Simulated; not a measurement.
**BaMn2P2: which magnetic order is lowest**

A self-consistent run ends on one state, which hangs on the start. Several orders of BaMn2P2 are therefore started and their energies compared.

Program: an electronic-structure code. Level of theory: PBEsol; plane-wave spin-polarised DFT, collinear, default PAW files, self-consistent single point. Results are calculated unless marked as measured.

Experimental background.

For BaMn2P2, ThCr2Si2-type tetragonal (polycrystalline, earlier work), “BaMn2P2: Highest magnetic ordering temperature 122-pnictide compound” (2024, arxiv:2402.06432) quotes earlier work: moment (ordered moment per Mn, G-type AFM) 4.2 ± 0.1 μB [Quoted from earlier neutron work on a polycrystalline sample; measurement temperature not …].

### 1. The starting structure

Symmetry: I4/mmm, No. 139, tetragonal system. The conventional cell has a = 4.037 Å, b = 4.037 Å, c = 13.061 Å, α = 90.00°, β = 90.00°, γ = 90.00°. Ba has 8 P at 3.41 Å nearest. Nearest to Mn lie 4 P at 2.46 Å. Nearest to P lie 4 Mn at 2.46 Å and 4 Ba at 3.41 Å. Farther neighbours are not listed.

As a file:

```cif
data_structure
_symmetry_space_group_name_H-M 'P 1'
_symmetry_Int_Tables_number 1
_cell_length_a 7.1271
_cell_length_b 7.1271
_cell_length_c 7.1271
_cell_angle_alpha 147.096
_cell_angle_beta 147.096
_cell_angle_gamma 47.222
_cell_volume 106.43
loop_
_atom_site_label
_atom_site_type_symbol
_atom_site_fract_x
_atom_site_fract_y
_atom_site_fract_z
_atom_site_occupancy
Ba1 Ba 0.00000 0.00000 0.00000 1
Mn2 Mn 0.75000 0.25000 0.50000 1
Mn3 Mn 0.25000 0.75000 0.50000 1
P4 P 0.35700 0.35700 0.00000 1
P5 P 0.64300 0.64300 0.00000 1
```

### 2. Run 1 (ferro ++)

The first start has every moment pointing the same way.

Input file input.yaml:

```yaml
crystal:
  lattice:
    - [-2.0185, 2.0185, 6.5305]
    - [2.0185, -2.0185, 6.5305]
    - [2.0185, 2.0185, -6.5305]
  atoms:
    - { symbol: Ba, position: [0.0, 0.0, 0.0] }
    - { symbol: Mn, position: [0.75, 0.25, 0.5], spin: 3.5 }
    - { symbol: Mn, position: [0.25, 0.75, 0.5], spin: 3.5 }
    - { symbol: P, position: [0.357, 0.357, 0.0] }
    - { symbol: P, position: [0.643, 0.643, 0.0] }
magnetization:
  spin_polarized: true
kpoints:
  mp_grid: { grid: [16, 16, 16] }
hamiltonian:
  xc: pbesol
scf:
  occupations: { method: fermi_dirac, width: 0.05 }
  lower_state_search: "off"
checkpoint:
  write: ground.run
  compress: false
  write_wavefunctions: false
  write_every: 100000
```

Run with:

```
> dft run input.yaml --threads 8 --pin off --max-ram 15360MiB --backend cpu --events-out ev --progress --plain --runs-dir out
```

Numbers of over 12 decimals in the logs are rounded to 6 here.

Output:

```text
basis.fft_grid_basis auto: the FFT boxes are laid along the combinations [[1, 0, 1], [0, 1, 1], [0, 0, 1]] of the cell's own vectors, 4.037, 4.037 and 7.127 Å long. The dense box has 27×27×48 points. Along the cell's own vectors, as sized, it would have 48×48×48, 3.16 times as many. Of the 16 symmetry operations that the crystal satisfies within crystal.symmetry.tolerance (time reversal apart; of a slab, those that k [...]
Engine: dft, aarch64-unknown-linux-gnu
Pseudopotentials: kind: paw
Pseudopotential: Ba, paw, valence charge 10, recommended cutoff 420 eV (normal), Ba.paw
Pseudopotential: Mn, paw, valence charge 15, recommended cutoff 420 eV (normal), Mn.paw
Pseudopotential: P, paw, valence charge 5, recommended cutoff 420 eV (normal), P.paw
Functional definition: PBEsol
  exchange = pbesol_x
  correlation = pbesol_c
Crystal: 5 atoms, lattice volume = 106.430 Å³
Basis set: ecut = 420 eV, 2073 PW (Γ), FFT grids on a1+a3, a2+a3, a3
Bands: 35, of which v1, the nominal top of the filled ones, is band 25 counted from 1 (24 counted from 0)
Symmetry: 16 space group operations
Space group: I4/mmm (ITA 139), of the structure as read, at distance tolerance 4.7e-5 Å
Magnetic group: BNS 139.531 (UNI 1191), of the structure as read, at distance tolerance 4.7e-5 Å
k-points: 349 of 4096
Non-local potential: Ba, projectors of the file, l = 0: 3, l = 1: 2, l = 2: 2, l = 3: 2
Non-local potential: Mn, projectors of the file, l = 0: 3, l = 1: 2, l = 2: 3, l = 3: 1
Non-local potential: P, projectors of the file, l = 0: 2, l = 1: 2, l = 2: 2
PAW form: soft (Blöchl's): semilocal exchange-correlation on the pseudo side does not see the compensation charge
PAW frozen core: Ba, regenerated for the run's functional, and the local potential with it (the file was generated under x = pbe(κ = 0.804, μ = 0.219515), c = pbe(β = 0.066725))
PAW frozen core: Mn, regenerated for the run's functional, and the local potential with it (the file was generated under x = pbe(κ = 0.804, μ = 0.219515), c = pbe(β = 0.066725))
PAW frozen core: P, regenerated for the run's functional, and the local potential with it (the file was generated under x = pbe(κ = 0.804, μ = 0.219515), c = pbe(β = 0.066725))
PAW one-centre angular grid: Ba, 194 points (default); XC on 64 Gauss nodes
PAW one-centre angular grid: Mn, 590 points (default); XC on 64 Gauss nodes
PAW one-centre angular grid: P, 110 points (default); XC on 64 Gauss nodes
Initial density: superposition of atomic densities (chi_scale 0.1, normalization cell, long waves kept (reshape's long-wave potential 0.04 eV rms))
Starting moments: Σ|m| = 7 μB on 2 of 5 sites
Initial wavefunctions: pseudopotential atomic-orbital guess
Functional: x = pbesol(κ = 0.804, μ = 0.123457), c = pbesol(β = 0.046)
iter 1 solved again at ethr=3.04e-3 eV; its pass at ethr=3.10e-3 eV (dr2=1.52e0 eV) is discarded
SCF iter   1: F=—  HF=-15083.284122 eV  |F-HF|=—  |Δ(HF+E_count)|=         —  Δρ=1.98e-2 (↑1.98e-2 ↓1.42e-2)  dr2=1.68e0  dr2_m=9.85e-2  M=6.284 μB ∫|m|=6.749 μB  β_m=0.30  ethr=3.04e-3  ⟨swp⟩=1.1  Hψ=167038  notcnv=0
Mixer restart at iter 1: flushing history
preconditioner: auto → Kerker (q_TF=auto, 2.406 Å⁻¹)  [metal: Δε(μ)=0.000 eV  Ē_g=7.999 eV  σ=0.050 eV  W_gap=0.00  n_scr=32 (ndim 8)  ℏωp=20.4 eV  f_vac=0.000  D(μ)=5.40/eV (n_scr^D=50)]
spin=Collinear: Kerker preconditioning applied to the charge; magnetization (m = ρ↑ − ρ↓) channel mixes plain (no charge-response kernel on spin).
spin-set hold released at iteration 1 (the charge has settled, or the pull on large starting moments outlasts its swing): the magnetisation degrees of freedom join the quasi-Newton model from the next iteration; the mixer history was flushed
SCF iter   2: F=—  HF=-15083.159999 eV  |F-HF|=—  |Δ(HF+E_count)|=   1.24e-1  Δρ=1.35e-2 (↑1.05e-2 ↓1.35e-2)  dr2=5.83e-1  dr2_m=5.29e-2  M=6.190 μB ∫|m|=6.694 μB  β_m=0.44  ethr=3.04e-3  ⟨swp⟩=2.7  Hψ=32109  notcnv=0  defer=1
SCF iter   3: F=—  HF=-15083.103746 eV  |F-HF|=—  |Δ(HF+E_count)|=   5.63e-2  Δρ=1.20e-2 (↑1.20e-2 ↓6.83e-3)  dr2=3.73e-1  dr2_m=4.90e-2  M=6.061 μB ∫|m|=6.605 μB  β_m=0.46  ethr=1.17e-3  ⟨swp⟩=3.4  Hψ=42866  notcnv=0  defer=693
SCF iter   4: F=—  HF=-15083.065355 eV  |F-HF|=—  |Δ(HF+E_count)|=   3.84e-2  Δρ=4.70e-3 (↑4.70e-3 ↓4.62e-3)  dr2=1.68e-2  dr2_m=1.82e-2  M=5.823 μB ∫|m|=6.447 μB  β_m=0.76  ethr=7.45e-4  ⟨swp⟩=3.6  Hψ=44679  notcnv=0  defer=1311
SCF iter   5: F=—  HF=-15083.077362 eV  |F-HF|=—  |Δ(HF+E_count)|=   1.20e-2  Δρ=5.31e-3 (↑5.31e-3 ↓2.13e-3)  dr2=1.16e-2  dr2_m=1.23e-2  M=5.479 μB ∫|m|=6.137 μB  β_m=0.88  ethr=3.36e-5  ⟨swp⟩=3.0  Hψ=45631  notcnv=0  defer=1363
SCF iter   6: F=—  HF=-15083.082806 eV  |F-HF|=—  |Δ(HF+E_count)|=   5.44e-3  Δρ=2.93e-3 (↑2.93e-3 ↓2.50e-3)  dr2=4.61e-3  dr2_m=6.68e-3  M=5.264 μB ∫|m|=5.929 μB  β_m=0.22  ethr=2.33e-5  ⟨swp⟩=2.0  Hψ=38453  notcnv=0  defer=1430
SCF iter   7: F=—  HF=-15083.086523 eV  |F-HF|=—  |Δ(HF+E_count)|=   3.72e-3  Δρ=2.61e-3 (↑2.07e-3 ↓2.61e-3)  dr2=2.44e-3  dr2_m=4.98e-3  M=5.097 μB ∫|m|=5.766 μB  β_m=0.17  ethr=9.21e-6  ⟨swp⟩=2.3  Hψ=40646  notcnv=0  defer=1424
SCF iter   8: F=—  HF=-15083.093734 eV  |F-HF|=—  |Δ(HF+E_count)|=   7.21e-3  Δρ=2.74e-3 (↑2.64e-3 ↓2.74e-3)  dr2=4.53e-3  dr2_m=5.26e-3  M=4.790 μB ∫|m|=5.468 μB  β_m=0.94  ethr=4.87e-6  ⟨swp⟩=2.7  Hψ=46713  notcnv=0  defer=1414
SCF iter   9: F=—  HF=-15083.098481 eV  |F-HF|=—  |Δ(HF+E_count)|=   4.75e-3  Δρ=3.58e-3 (↑3.58e-3 ↓1.55e-3)  dr2=9.36e-3  dr2_m=4.46e-3  M=4.577 μB ∫|m|=5.257 μB  β_m=0.97  ethr=4.87e-6  ⟨swp⟩=2.4  Hψ=46062  notcnv=0  defer=1357
SCF iter  10: F=—  HF=-15083.100654 eV  |F-HF|=—  |Δ(HF+E_count)|=   2.17e-3  Δρ=1.04e-3 (↑1.04e-3 ↓6.54e-4)  dr2=2.53e-3  dr2_m=1.89e-4  M=4.351 μB ∫|m|=5.026 μB  β_m=0.98  ethr=4.87e-6  ⟨swp⟩=2.2  Hψ=45078  notcnv=0  defer=1352
SCF iter  11: F=—  HF=-15083.099735 eV  |F-HF|=—  |Δ(HF+E_count)|=   9.19e-4  Δρ=1.51e-3 (↑1.51e-3 ↓6.15e-4)  dr2=8.98e-4  dr2_m=1.05e-3  M=4.453 μB ∫|m|=5.124 μB  β_m=0.88  ethr=4.87e-6  ⟨swp⟩=2.3  Hψ=39032  notcnv=0  defer=1293
SCF iter  12: F=—  HF=-15083.100401 eV  |F-HF|=—  |Δ(HF+E_count)|=   6.66e-4  Δρ=6.27e-4 (↑6.27e-4 ↓1.67e-4)  dr2=2.48e-4  dr2_m=1.42e-4  M=4.305 μB ∫|m|=4.973 μB  β_m=0.94  ethr=1.80e-6  ⟨swp⟩=2.5  Hψ=44586  notcnv=0  defer=1293
SCF iter  13: F=—  HF=-15083.100476 eV  |F-HF|=—  |Δ(HF+E_count)|=   7.48e-5  Δρ=2.90e-4 (↑2.90e-4 ↓8.55e-5)  dr2=4.97e-5  dr2_m=3.20e-5  M=4.324 μB ∫|m|=4.992 μB  β_m=0.96  ethr=4.97e-7  ⟨swp⟩=2.0  Hψ=33039  notcnv=0  defer=1286
SCF iter  14: F=—  HF=-15083.100481 eV  |F-HF|=—  |Δ(HF+E_count)|=   5.57e-6  Δρ=4.69e-5 (↑4.69e-5 ↓3.80e-5)  dr2=4.31e-7  dr2_m=1.59e-6  M=4.336 μB ∫|m|=5.004 μB  β_m=0.97  ethr=9.94e-8  ⟨swp⟩=2.3  Hψ=40098  notcnv=0  defer=1289
SCF iter  15: F=—  HF=-15083.100482 eV  |F-HF|=—  |Δ(HF+E_count)|=   4.99e-7  Δρ=3.46e-5 (↑3.46e-5 ↓2.78e-5)  dr2=1.34e-7  dr2_m=8.64e-7  M=4.343 μB ∫|m|=5.011 μB  β_m=0.98  ethr=8.62e-10  ⟨swp⟩=3.1  Hψ=52400  notcnv=0  defer=1289
iter 16 did not close the SCF: its close was put off for a magnetic moment that had not settled (scf_convergence_deferred on its scf_iter line)
SCF iter  16: F=-15083.100482 eV  HF=-15083.100482 eV  |F-HF|=2.04e-8  |Δ(HF+E_count)|=   6.14e-7  Δρ=8.69e-6 (↑6.32e-6 ↓8.69e-6)  dr2=4.18e-8  dr2_m=4.75e-8  M=4.341 μB ∫|m|=5.009 μB  β_m=0.99  ethr=2.00e-10  ⟨swp⟩=12.3  Hψ=118776  notcnv=0
SCF iter  17: F=-15083.100482 eV  HF=-15083.100482 eV  |F-HF|=8.07e-9  |Δ(HF+E_count)|=   3.73e-8  Δρ=2.63e-6 (↑1.21e-6 ↓2.63e-6)  dr2=9.07e-9  dr2_m=2.52e-9  M=4.340 μB ∫|m|=5.008 μB  ethr=8.35e-11  ⟨swp⟩=1.8  Hψ=65833  notcnv=0
SCF 1 converged in 17 iterations: F = -15083.100482 eV  dr2 = 9.07e-9
  greatest PAW one-centre occupation: 1.001 electrons in one spin orbital (limit 2), on the Mn atom at site 2 (counted from 0), in its partial waves of l = 1
SCF converged after 17 iterations
Magnetization: 4.3400 μB (27.1700 up, 22.8300 down)
Absolute magnetization: 5.0095 μB (∫|ρ↑−ρ↓|, with the PAW one-centre terms)
Spin contamination: 0.2159 ħ² per cell (⟨S²⟩ above its minimum at these occupations)
Per-site moments (μB) at R_I (Å): [(-0.010371, 1.407168), (2.167851, 1.012721), (2.167851, 1.012721), (-0.101595, 1.012721), (-0.101595, 1.012721)]
Free energy (F): -15083.100482 eV
Harris-Foulkes:  -15083.100482 eV  (|F-HF|=8.07e-9)
Internal energy: -15083.062420 eV  (E = F + TS)
E sigma→0 (E₀):  -15083.081451 eV
Entropy (-TS):   -0.038063 eV (-7.613 meV/atom)
Fermi energy:    10.120239 eV
--- Per-component energies (eV) ---
  E_band       = -611.855791
  E_kinetic    = 912.591227
  E_local      = -6456.440261  (includes V_loc(G=0)·N_el)
  E_nonlocal   = 613.443771
  E_hartree    = 2756.613916
  E_xc         = -512.043366
  E_vxc        = -543.846712  (∫ρ·V_xc dr)
  E_paw        = -8791.011383  (= ΣΔE_a)
  E_vpaw       = -650.822882  (= ΣTr[D̂ρ^β])
  E_aug_tail   = -0.000015  (compensation charges beyond the density's cutoff)
  E_ewald      = -3606.799236
  E_core_change = 0.582926  (= ΣΔE_core)
  E_smearing   = -0.038063  (= −TS)
  E_closure    = 0.000000  (closes the sum)
  Σ components = -15083.100482   (vs F -15083.100482, Δ=0.00e0)
```

Run time: 39 s. Hardware: 8 threads of Arm Neoverse V2, shared host; peak memory 1.8 GiB.

The column dr2 measures how far the density is from self-consistency, as an energy; F and HF (Harris–Foulkes) agree once it is small.

Site moment by atom:

```csv
atom,site moment (μB)
Ba1,-0.01
Mn2,2.17
Mn3,2.17
P4,-0.10
P5,-0.10
```

The run ends ferromagnetic, with moments up to 2.17 μB.

### 3. Order 2, typed as antiferro +−

Now an order with opposed moments, at the same cutoff and smearing.

Changes to input.yaml since step 2:

```diff
@@ -8,3 +8,3 @@
     - { symbol: Mn, position: [0.75, 0.25, 0.5], spin: 3.5 }
-    - { symbol: Mn, position: [0.25, 0.75, 0.5], spin: 3.5 }
+    - { symbol: Mn, position: [0.25, 0.75, 0.5], spin: -3.5 }
     - { symbol: P, position: [0.357, 0.357, 0.0] }
@@ -25 +25,6 @@
   write_every: 100000
+output:
+  write_density: true
+  write_potential: true
+  elf: true
+  volumetric_format: npy
```

Output:

```text
[...]
Crystal: 5 atoms, lattice volume = 106.430 Å³
Basis set: ecut = 420 eV, 2073 PW (Γ), FFT grids on a1−a2, a2, a1+a3
Bands: 35, of which v1, the nominal top of the filled ones, is band 25 counted from 1 (24 counted from 0)
Symmetry: 8 space group operations
[...]
k-points: 349 of 4096 (time reversal used)
[...]
Starting moments: Σ|m| = 7 μB on 2 of 5 sites
Starting magnetic order: antiferromagnet; an inversion exchanges its spin sublattices: spin-degenerate at every k-point
[...]
SCF iter  12: F=-15083.765221 eV  HF=-15083.765222 eV  |F-HF|=5.85e-9  |Δ(HF+E_count)|=   1.18e-8  Δρ=1.19e-6 (↑9.02e-7 ↓1.19e-6)  dr2=8.20e-9  dr2_m=1.19e-10  M=0.000 μB ∫|m|=7.414 μB  ethr=2.00e-10  ⟨swp⟩=11.5  Hψ=104943  notcnv=0
SCF 1 converged in 12 iterations: F = -15083.765221 eV  dr2 = 8.20e-9
[...]
SCF converged after 12 iterations
Magnetization: 0.0000 μB (25.0000 up, 25.0000 down)
Absolute magnetization: 7.4144 μB (∫|ρ↑−ρ↓|, with the PAW one-centre terms)
[...]
Per-site moments (μB) at R_I (Å): [(-6.914020808204427e-8, 1.407168), (3.249028, 1.012721), (-3.249028, 1.012721), (-6.090100597400158e-7, 1.012721), (-6.090100597097255e-7, 1.012721)]
Free energy (F): -15083.765221 eV
[...]
Internal energy: -15083.761891 eV  (E = F + TS)
E sigma→0 (E₀):  -15083.763556 eV
Entropy (-TS):   -0.003331 eV (-0.666 meV/atom)
Fermi energy:    10.286892 eV
[...]
--- Band table (eV; the first three rows and the last of 698) ---
  k-point 0 ↑: bands = [... 21 lower, 8.0598, 10.0980, 10.0980, 10.2423, 10.5669, 10.6567, 11.6086, 12.1992, ... 6 higher]
  k-point 1 ↑: bands = [... 21 lower, 8.1076, 9.8859, 9.9548, 10.2348, 10.6237, 10.7932, 11.5994, 12.2534, ... 6 higher]
  k-point 2 ↑: bands = [... 21 lower, 8.1566, 9.5363, 9.6888, 10.1391, 10.6708, 11.0109, 11.5909, 12.0537, ... 6 higher]
  k-point 348 ↓: bands = [... 21 lower, 8.5028, 8.9904, 10.1589, 10.1589, 10.4573, 10.5387, 11.6117, 11.8730, ... 6 higher]
```

Run time: 64 s. Hardware: 8 threads; peak memory 2 GiB.

Site moment by atom:

```csv
atom,site moment (μB)
Ba1,0.00
Mn2,3.25
Mn3,-3.25
P4,0.00
P5,0.00
```

The run ends antiferromagnetic, with moments up to 3.25 μB, 133 meV an atom below the first run in free energy.

Spin density in the ac plane of the conventional cell at fractional y = 0.000, with atoms of Ba and Mn and P within 0.2 Å of it.

Values in e/Å³, 24 rows by 14 columns, each cell a mean:
```
 0.0  0.0  0.0  0.0  0.0  0.0  0.0  0.0  0.0  0.0  0.0  0.0  0.0  0.0
 0.0  0.0  0.0  0.0  0.0  0.0  0.0  0.0  0.0  0.0  0.0  0.0  0.0  0.0
 0.0  0.0  0.0  0.0  0.0  0.0  0.0  0.0  0.0  0.0  0.0  0.0  0.0  0.0
 0.0  0.0  0.0  0.0  0.0  0.0  0.0  0.1  0.0  0.0  0.0  0.0  0.0  0.0
 0.0  0.0  0.0  0.1  0.1  0.3  0.6  0.7  0.4  0.2  0.1  0.0  0.0  0.0
 0.0  0.0  0.0  0.1  0.3  1.3  3.5  4.7  2.5  0.7  0.2  0.1  0.0  0.0
 0.0  0.0  0.0  0.1  0.2  0.9  2.5  3.3  1.8  0.5  0.1  0.0  0.0  0.0
 0.0  0.0  0.0  0.0  0.0  0.1  0.2  0.3  0.2  0.1  0.0  0.0  0.0  0.0
 0.0  0.0  0.0  0.0  0.0  0.0  0.0  0.0  0.0  0.0  0.0  0.0  0.0  0.0
 0.0  0.0  0.0  0.0  0.0  0.0  0.0  0.0  0.0  0.0  0.0  0.0  0.0  0.0
 0.0  0.0  0.0  0.0  0.0  0.0  0.0  0.0  0.0  0.0  0.0  0.0  0.0  0.0
 0.0  0.0  0.0  0.0  0.0  0.0  0.0  0.0  0.0  0.0  0.0  0.0  0.0  0.0
 0.0  0.0  0.0  0.0  0.0  0.0  0.0  0.0  0.0  0.0  0.0  0.0  0.0  0.0
 0.0  0.0  0.0  0.0  0.0  0.0  0.0  0.0  0.0  0.0  0.0  0.0  0.0  0.0
 0.0  0.0  0.0  0.0  0.0  0.0  0.0  0.0  0.0  0.0  0.0  0.0  0.0  0.0
 0.0  0.0  0.0  0.0  0.0  0.0  0.0 -0.1  0.0  0.0  0.0  0.0  0.0  0.0
 0.0  0.0  0.0  0.0 -0.1 -0.2 -0.5 -0.7 -0.4 -0.2  0.0  0.0  0.0  0.0
 0.0  0.0  0.0 -0.1 -0.3 -1.3 -3.6 -4.7 -2.5 -0.7 -0.2  0.0  0.0  0.0
 0.0  0.0  0.0 -0.1 -0.3 -0.9 -2.4 -3.3 -1.7 -0.6 -0.2 -0.1  0.0  0.0
 0.0  0.0  0.0  0.0 -0.1 -0.2 -0.3 -0.3 -0.2 -0.1 -0.1  0.0  0.0  0.0
 0.0  0.0  0.0  0.0  0.0  0.0  0.0  0.0  0.0  0.0  0.0  0.0  0.0  0.0
 0.0  0.0  0.0  0.0  0.0  0.0  0.0  0.0  0.0  0.0  0.0  0.0  0.0  0.0
 0.0  0.0  0.0  0.0  0.0  0.0  0.0  0.0  0.0  0.0  0.0  0.0  0.0  0.0
 0.0  0.0  0.0  0.0  0.0  0.0  0.0  0.0  0.0  0.0  0.0  0.0  0.0  0.0
```
Columns run along a (4.0 Å), rows up along c (13.1 Å), edges of the conventional cell, whose origin can differ from the input's. Atoms in or near the plane, at fractional coordinates: Ba at (0.00, 0.00), Mn at (0.50, 0.75), Mn at (0.50, 0.25), P at (0.00, 0.36), P at (0.00, 0.64).

Valence density in the ac plane of the conventional cell at fractional y = 0.000, with atoms of Ba and Mn and P within 0.2 Å of it. It is the smooth field of the valence electrons, not physical close to the nuclei.

Ten steps, logarithmic in the rise over the least value, from '_' (0 e/Å³) to '@' (20 e/Å³), each cell a mean:
```
--====--..__________::--==--
----::..____________..::----
..________________________..
____________....____________
________..--++++==::..______
__......--##@@@@%%++::....__
::::::::--**%%@@##++::::::::
::::--::::::------::::::--::
__::--::....______..::::::..
::::::::..__________..::::::
......________________......
____________________________
____________________________
::::....______________..::::
::::::::..________....::::::
__::--::............::--::..
::::::::::--++++==--::::::::
......::--##@@@@%%++::......
______..--**%%@@##++::..____
________..::----::..________
____________________________
......__________________....
====--::..__________..::--==
::--==--..________..::====--
```
Columns run along a (4.0 Å), rows up along c (13.1 Å), edges of the conventional cell, whose origin can differ from the input's. Atoms in or near the plane, at fractional coordinates: Ba at (0.00, 0.00), Mn at (0.50, 0.75), Mn at (0.50, 0.25), P at (0.00, 0.36), P at (0.00, 0.64).

(Continued in part 2 of 2.)

[Logs and program files are shortened in this print: banners, set-up blocks, solver, clock and traceback lines can be left out without a mark of their own.]

[Logs are printed without paths, hosts, clocks, repeated set-up lines and the standing remarks that a program may print on its own settings, such as how far it seeks lower states.]

[Hosts, paths, dates, database ids (printed as entryN), source tags and the programs' standing remarks are cut or masked in the printed files.]

[Where a cell is said to come from a database of computed structures, the database is the Materials Project.]
